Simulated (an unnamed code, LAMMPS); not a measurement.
# Gap against volume in amorphous Ge (61 atoms)

Density of this cell: 4.94 g/cm³. The cell holds 61 atoms: 61 Ge. Cell: a = 10.149 Å, b = 12.451 Å, c = 11.788 Å, α = 89.4°, β = 88.1°, γ = 90.0°. The starting structure: 61 atoms (61 Ge) placed at random at 5.23 g/cm³, melted at 3500 K for 10 ps at fixed volume with the Tersoff potential (Tersoff, Phys. Rev. B 39, 5566 (1989)). Quenched from 3500 K to 300 K at 6 K/ps and fixed volume, annealed at 1300 K for 20 ps, held 5 ps.

Calculated with the unnamed code: Kohn-Sham DFT, PBE, PAW (set soft_1), plane waves; cutoff 420 eV, Γ point, gaussian smearing of 0.05 eV. The relaxed cell was scaled evenly and the atoms were relaxed at each volume. The gap is that between the highest filled and the lowest empty Kohn-Sham level on the run's k-points.

| volume (Å³/atom) | gap (eV) |
| --- | --- |
| 21.965 | 0.6692 |
| 22.942 | 0.5577 |
| 23.674 | 0.5276 |
| 24.406 | 0.4989 |
| 25.138 | ? |
| 25.870 | 0.4354 |

**Question.** Fit a straight line in ln V to the rows given and interpolate to the withheld row.

Worked fit:

A volume deformation potential makes the spacing linear in u = ln(V/V0), with V0 = 24.406 Å³ the relaxed volume; v is the spacing.

| u = ln(V/V0) | v (eV) |
| --- | --- |
| -0.105361 | 0.6692 |
| -0.0618756 | 0.5577 |
| -0.0304592 | 0.5276 |
| 0 | 0.4989 |
| 0.0582687 | 0.4354 |

With n = 5: mean u = -0.0278854, mean v = 0.53776, Σ(u − ū)² = 0.015364, Σ(u − ū)(v − v̄) = -0.020737. Slope b = -0.020737 / 0.015364 = -1.3497; intercept a = v̄ − b ū = 0.50012.

At the withheld volume u = 0.02956, and v = a + b u.

Prediction at 25.138: 0.4602 eV. The run gave 0.4659 eV, so the fit is low by 0.0057 eV (1.2 % of the value).

The slope, -1.35 eV, says that the spacing narrows on expansion. Among the rows given, the largest miss of the fit is at 21.965, by 0.027 eV (11 % of the range of the table).

Limits: The table spans 16 % in volume, wide for a linear law. Semilocal functionals tend to put gaps under measured ones. Only the Γ point is sampled. Atoms move by up to 1.0 Å in these relaxations, so the structure changes along the series. Defect or tail levels can set the spacing of a disordered cell.

Measured cost of this study's runs, whether or not they are used above (unnamed code, PBE, Ge, 61 atoms, k-mesh 1×1×1, cutoff 420 eV), all on 4 threads of Arm Neoverse V2, shared host:

| run | runs | wall time |
| --- | --- | --- |
| SCF and DOS | 1 | 36 s |
| relaxation of atoms | 5 | 51 s to 4 min each |

[Hosts, paths, dates, database ids (printed as entryN), source tags and the programs' standing remarks are cut or masked in the printed files.]
